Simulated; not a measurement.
# Monolayer HgBr2: surface electronic structure, part 2 of 3

Wanted: the bands by layer, the work function or ionisation potential, and valence spectra of monolayer HgBr2.

DFT, r2SCAN, plane-wave PAW, default files, scalar-relativistic (the session's first sound run).

So far, gap on the k-mesh (eV): step 2 (the crystal that the slab is cut from) 2.98.

## Step 4: Layer-resolved bands, DOS and potential (continued)

Sums over each group's atoms; a table of it gives point samples, which can step over narrow peaks. Table of DOS of the group by E, zero at the valence-band maximum; values in states/eV:

```
E (eV)  layer 2: Hg 5d  layer 3: Br 4p  layer 1: Br 4p  layer 2: Hg 6s  layer 1: Br 4s  layer 3: Br 4s
   -15               0               0               0               0               0               0
   -14           0.258          0.0137          0.0137           0.302            2.58            2.58
   -13               0               0               0               0               0               0
   -12               0               0               0               0               0               0
   -11               0               0               0               0               0               0
   -10               0               0               0               0               0               0
    -9               0               0               0               0               0               0
    -8               0               0               0               0               0               0
    -7               0               0               0               0               0               0
    -6            1.57           0.201           0.201          0.0330          0.0616          0.0615
    -5            3.28          0.0164          0.0163         0.00135         0.00383         0.00383
    -4               0               0               0               0               0               0
    -3          0.0718           0.111           0.111           0.193         0.00880         0.00880
    -2          0.0602            2.09            2.09         0.00802         0.00637         0.00636
    -1          0.0853           0.808           0.806         0.00665          9.2e-4          9.2e-4
     0           0.135           0.773           0.775          0.0371          4.1e-4          4.1e-4
     1               0               0               0               0               0               0
     2               0               0               0               0               0               0
     3          1.3e-4          6.4e-4          6.4e-4         0.00141          1.1e-4          1.1e-4
     4          0.0224           0.176           0.176           0.390          0.0123          0.0123
     5               0               0               0               0               0               0
     6          1.9e-4         0.00493         0.00494          9.5e-4          3.0e-4          3.0e-4
     7          7.8e-4          0.0229          0.0229         0.00374          3.2e-4          3.2e-4
     8          4.3e-4         0.00604         0.00604          8.4e-4          6.8e-5          6.8e-5
     9          5.6e-4         0.00311         0.00311         0.00261          1.7e-4          1.7e-4
```

This run's widths, added to any smearing of the DOS itself: Gaussian 0.6 eV, Lorentzian 0.1 eV plus 0.03 an eV of depth. The intensity by binding energy, zero at the valence-band maximum; values in % of the maximum within 13 eV:

```
binding energy (eV)  150 eV  1486.7 eV  5950 eV
               -1.0    1.13      0.514    0.447
               -0.5    4.22       1.74     1.44
                0.0    33.8       13.2     10.7
                0.5    77.4       29.0     22.9
                1.0    42.0       15.6     12.3
                1.5    36.0       13.2     10.3
                2.0    39.4       14.2     11.0
                2.5    18.3       7.03     5.82
                3.0    17.0       8.67     9.04
                3.5    19.9       10.8     11.5
                4.0    6.57       4.86     4.96
                4.5    13.1       12.7     12.7
                5.0    64.3       64.8     64.9
                5.5    98.5       98.0     98.0
                6.0    62.2       58.2     58.2
                6.5    25.4       22.4     22.5
                7.0    5.67       5.03     5.05
                7.5    2.32       2.03     2.05
                8.0    1.44       1.21     1.23
                8.5    1.06      0.834    0.866
                9.0   0.874      0.634    0.674
                9.5   0.792      0.520    0.571
               10.0   0.785      0.460    0.525
               10.5   0.851      0.439    0.527
               11.0    1.01      0.461    0.583
               11.5    1.35      0.543    0.725
               12.0    2.05      0.746     1.05
               12.5    3.85       1.30     1.90
               13.0    10.9       3.51     5.26
               13.5    38.4       12.1     18.3
               14.0    52.7       16.9     25.4
               14.5    22.0       7.13     10.7
               15.0    6.29       2.07     3.08
               15.5    2.69      0.903     1.33
               16.0    1.53      0.526    0.763
```

Maxima picked by a test of local sharpness, so broad peaks and shoulders can be missing; peaks within 0.45 eV of a curve's cut are left out. Valence peaks, by row:

```
photon energy (eV)  binding energy (eV)  height (% of the maximum within 13 eV)  main shell  its share (%)
               150                13.85                                   55.39       Br 4s          97.05
               150                  5.4                                     100       Hg 5d          95.71
               150                  3.3                                   23.62       Br 4p          58.19
               150                 1.85                                   41.72       Br 4p           96.1
               150               0.5004                                   78.02       Br 4p          94.33
              1487                 13.9                                   17.64       Br 4s          91.81
              1487                  5.4                                     100       Hg 5d          98.56
              1487                  3.3                                   12.45       Hg 5d          48.77
              1487                 1.85                                   14.98       Br 4p          90.48
              1487               0.5004                                   29.27       Br 4p          84.97
              5950                13.85                                    26.6       Br 4s          94.07
              5950                  5.4                                     100       Hg 5d          98.74
              5950                  3.3                                   13.29       Hg 5d          45.79
              5950                 1.85                                   11.67       Br 4p          86.66
              5950               0.5004                                   23.08       Br 4p          80.39
```

From the valence-band maximum. Planar mean, electrostatic potential against z:

```
z (Å)  planar mean, electrostatic potential (eV)
  0.0                                       7.37
  0.5                                       7.37
  1.0                                       7.37
  1.5                                       7.37
  2.0                                       7.37
  2.5                                       7.37
  3.0                                       7.37
  3.5                                       7.37
  4.0                                       7.37
  4.5                                       7.37
  5.0                                       7.36
  5.5                                       7.32
  6.0                                       7.07
  6.5                                       5.85
  7.0                                    -0.0441
  7.5                                      -4.03
  8.0                                      -1.07
  8.5                                     -0.738
  9.0                                      -3.76
  9.5                                      -2.76
 10.0                                      0.610
 10.5                                      -3.20
 11.0                                      -3.01
 11.5                                       3.55
 12.0                                       6.65
 12.5                                       7.24
 13.0                                       7.35
 13.5                                       7.37
 14.0                                       7.37
 14.5                                       7.37
 15.0                                       7.37
 15.5                                       7.37
 16.0                                       7.37
 16.5                                       7.37
 17.0                                       7.37
 17.5                                       7.37
 18.0                                       7.37
```

Shapes are the site's partial DOS without matrix elements, which overweights lines from ligand s bands. Intensity against emission energy less the core level's binding energy, zero at the valence-band maximum; read off at these points; values in % of the unpolarised maximum:

```
emission energy less the core level's binding energy (eV)  Br K-beta valence  Br K-beta valence, E along x  Br K-beta valence, E along y  Br K-beta valence, E along z  Br L3-N1
                                                    -16.0               1.21                          1.20                          1.17                          1.25      12.2
                                                    -15.0               1.45                          1.43                          1.38                          1.55      34.7
                                                    -14.0               1.75                          1.72                          1.63                          1.89      97.6
                                                    -13.0               2.00                          1.99                          1.90                          2.11      47.4
                                                    -12.0               2.34                          2.36                          2.26                          2.42      15.2
                                                    -11.0               2.88                          2.92                          2.78                          2.94      6.99
                                                    -10.0               3.70                          3.78                          3.54                          3.78      4.02
                                                     -9.0               5.02                          5.17                          4.74                          5.16      2.71
                                                     -8.0               7.36                          7.67                          6.78                          7.64      2.22
                                                     -7.0               11.8                          12.5                          10.6                          12.4      2.93
                                                     -6.0               17.6                          18.4                          16.0                          18.4      4.82
                                                     -5.0               22.1                          22.7                          20.9                          22.8      2.22
                                                     -4.0               33.2                          34.1                          31.4                          34.1      1.85
                                                     -3.0               54.7                          56.2                          52.0                          55.8      2.31
                                                     -2.0               82.6                          83.0                          82.1                          82.6      1.16
                                                     -1.0               99.5                          96.2                           107                          95.2     0.711
                                                     -0.8               99.9                          95.8                           109                          94.9     0.661
                                                     -0.7               99.3                          95.0                           109                          94.2     0.639
                                                      0.0               80.4                          76.0                          89.5                          75.5     0.503
                                                      1.0               40.9                          38.9                          45.4                          38.4     0.367
```

Sums over each group's atoms; left-over states aren't shared out by site. Site centres, by row:

```
  group  element  shell  occupied states  centre of occupied part (eV)  centre up to the window's top (eV)
layer 1       Br     4s            1.963                        -13.44                              -13.16
layer 1       Br     4p            5.483                        -1.535                              -1.096
layer 2       Hg     6s            1.001                        -4.726                             -0.5729
layer 2       Hg     5d            9.924                        -5.375                               -5.32
layer 3       Br     4s            1.963                        -13.44                              -13.16
layer 3       Br     4p            5.483                        -1.536                              -1.097
```

The spectra weight each projected shell by its atomic cross section (Dirac–Hartree–Slater) and angular factor, for unpolarised light with the analyser at 45° from the beam. Broadening, on top of any smearing of the DOS itself: a Gaussian of 0.6 eV and a Lorentzian of 0.1 eV plus 0.03 times the binding energy (full widths), Fermi edge at 300 K. Each atom is damped by exp[−depth/(λ cos θ)], θ = 0° from the normal, λ from the universal curve. Curves are cut 10 eV under the photon energy, above any shell that the free atom's threshold puts out of reach, or at the lower edge of the window: 16.1 eV at 150 eV, 16.1 eV at 1486.7 eV and 16.1 eV at 5950 eV. A star in tables and legends marks shells that hold the states left over by the projection (0.6 % of the filled ones), a stand-in for orbitals that the files don't project on. Dipole terms alone, which is rough above 3 keV; no background, satellites or final-state effects.

How the area divides among the shells (%):

```
shell  150 eV  1486.7 eV  5950 eV
Br 4s    21.0       10.5     16.1
Br 4p    38.9       21.8     16.1
Hg 6s     0.9        0.7      1.6
Hg 5d    39.1       66.8     66.1
```

Cross sections used, in Mb an electron:

```
shell  150 eV  1486.7 eV  5950 eV
Br 4s   0.046     0.0013   7.8e-5
Br 4p   0.026     8.7e-4   2.4e-5
Hg 6s  0.0070     3.3e-4   3.1e-5
Hg 5d   0.034     0.0028   1.1e-4
```

Regions along c: top from 10.4 to 14.8 Å, middle from 8.3 to 9.9 Å.

States with weight above 0.08 nearest the zero at S of the zone, within the window kept, -6.3 to 6.3 eV (levels that the program groups as degenerate share a row):

```
E (eV)  weight, total  weight, top  weight, middle
 -5.54           1.00         0.04            0.81
 -5.15           1.00         0.01            0.93
 -5.13           1.00         0.01            0.90
 -3.27           1.00         0.17            0.51
 -2.33           1.00         0.34            0.15
 -1.94           1.00         0.30            0.22
 -0.65           1.00         0.36            0.10
 -0.49           1.00         0.31            0.20
 -0.08           1.00         0.36            0.16
  3.60           1.00         0.24            0.36
```

States with weight above 0.08 nearest the zero at Γ of the zone, within the window kept, -6.3 to 6.3 eV (levels that the program groups as degenerate share a row):

```
E (eV)  weight, total  weight, top  weight, middle
 -5.24           1.00         0.01            0.89
 -5.17           1.00         0.01            0.94
 -3.18           1.00         0.17            0.48
 -1.56           1.00         0.33            0.16
 -0.58           1.00         0.35            0.12
 -0.47           1.00         0.40            0.05
 -0.27           1.00         0.37            0.12
  0.00           1.00         0.34            0.18
  3.29           1.00         0.24            0.32
  5.65           1.00         0.28            0.22
```

States with weight above 0.08 nearest the zero at N of the zone, within the window kept, -6.3 to 6.3 eV (levels that the program groups as degenerate share a row):

```
E (eV)  weight, total  weight, top  weight, middle
 -5.56           1.00         0.03            0.85
 -5.25           1.00         0.01            0.88
 -5.14           1.00         0.00            0.96
 -3.33           1.00         0.15            0.56
 -2.54           1.00         0.34            0.15
 -1.60           1.00         0.30            0.23
 -1.58           1.00         0.35            0.14
 -0.46           1.00         0.38            0.11
 -0.18           1.00         0.26            0.27
  3.45           1.00         0.26            0.36
```

States with weight above 0.08 nearest the zero at P of the zone, within the window kept, -6.3 to 6.3 eV (levels that the program groups as degenerate share a row):

```
E (eV)  weight, total  weight, top  weight, middle
 -5.56           1.00         0.03            0.85
 -5.25           1.00         0.01            0.88
 -5.14           1.00         0.00            0.96
 -3.33           1.00         0.15            0.56
 -2.54           1.00         0.34            0.15
 -1.60           1.00         0.30            0.23
 -1.58           1.00         0.35            0.14
 -0.46           1.00         0.38            0.11
 -0.18           1.00         0.26            0.27
  3.45           1.00         0.26            0.36
```

The largest force component on a free atom is 0.027 eV/Å, so the atoms are at rest for these settings too.

## Step 5: With spin–orbit coupling

This step: DFT, r2SCAN, plane-wave PAW, default files, with spin-orbit coupling.

Spin–orbit coupling splits and shifts levels of heavy atoms, so the bands are solved again with spinors.

Input file input.yaml:

```yaml
crystal:
  lattice:
    - [4.1135625679, 0.0, 0.0]
    - [1.510176373, 3.8263251721, 0.0]
    - [0.0, 0.0, 18.2599788]
  atoms:
    - { symbol: Br, position: [0.4384888966, 0.4384888966, 0.5906635181] }
    - { symbol: Hg, position: [0.1685626256, 0.1685626256, 0.4999603738] }
    - { symbol: Br, position: [0.8985484778, 0.8985484778, 0.4092736221] }
kpoints:
  mp_grid: { grid: [8, 8, 1] }
  band_path:
    path:
      - [[0.5, 0.0, 0.0], [0.0, 0.0, 0.0], [0.5, 0.5, 0.0]]
      - [[0.5, -0.5, 0.0], [0.0, 0.0, 0.0]]
    npoints: 20
scf:
  occupations: { method: fermi_dirac, width: 0.02 }
  n_extra_bands: 16
hamiltonian:
  xc: r2scan
  pseudopotentials: { kind: paw_fr }
output:
  forces: true
  write_potential: true
  volumetric_format: []
  fatbands: true
magnetization:
  noncollinear: true
  spin_orbit: true
```

Run with:

```bash
dft run input.yaml --threads 2 --pin off --max-ram 4096MiB --backend cpu --events-out ev --progress --plain --runs-dir out
```

Run time: 4.8 min. Hardware: 2 threads of Arm Neoverse V1, shared host; peak memory 1.8 GiB; 9.5 min of CPU time.

Numbers from this step:

```yaml
free_energy: -19383.4291 eV
fermi_energy: -2.094 eV
gap_on_the_k_mesh: 3.226 eV
gap_on_the_path: 3.226 eV
least_direct_gap_on_the_path: 3.226 eV
valence_top_on_path: 0 eV
ionisation_potential_upper_face: 7.281 eV
upper_vacuum_level_less_the_lowest_empty_level_kohn_sham_affinity: 4.056 eV
ionisation_potential_lower_face: 7.281 eV
```

The electronic bands at the labelled points (eV, zero at the valence-band maximum; v1 is the highest filled band, c1 the lowest empty one):

```
    point     v4     v3     v2     v1
        S  -0.60  -0.60  -0.10  -0.10
  halfway  -0.58  -0.58  -0.12  -0.12
        Γ  -0.41  -0.41   0.00   0.00
  halfway  -0.68  -0.68  -0.39  -0.39
        N  -0.58  -0.58  -0.18  -0.18
jump to P  -0.58  -0.58  -0.18  -0.18
  halfway  -0.66  -0.66  -0.54  -0.54
        Γ  -0.41  -0.41   0.00   0.00
```

The two runs compared:

```
                                                                quantity  this run  base run  difference
                                   ionisation potential, upper face (eV)    7.2812    7.3745     -0.0933
upper vacuum level less the lowest empty level (Kohn–Sham affinity) (eV)    4.0556      4.08     -0.0244
                                                  gap on the k-mesh (eV)    3.2256    3.2945     -0.0689
```

The two runs differ clearly in the gap on the k-mesh: 3.23 eV against 3.29 eV.

(Continued in part 3 of 3.)

[Logs are printed without paths, hosts, clocks, repeated set-up lines and the standing remarks that a program may print on its own settings, such as how far it seeks lower states.]

[Hosts, paths, dates, database ids (printed as entryN), source tags and the programs' standing remarks are cut or masked in the printed files.]

[Maps of the electrostatic potential energy from the program leave out the sawtooth potential of an applied field or a dipole correction, so their vacuum need not be flat; work functions include it.]
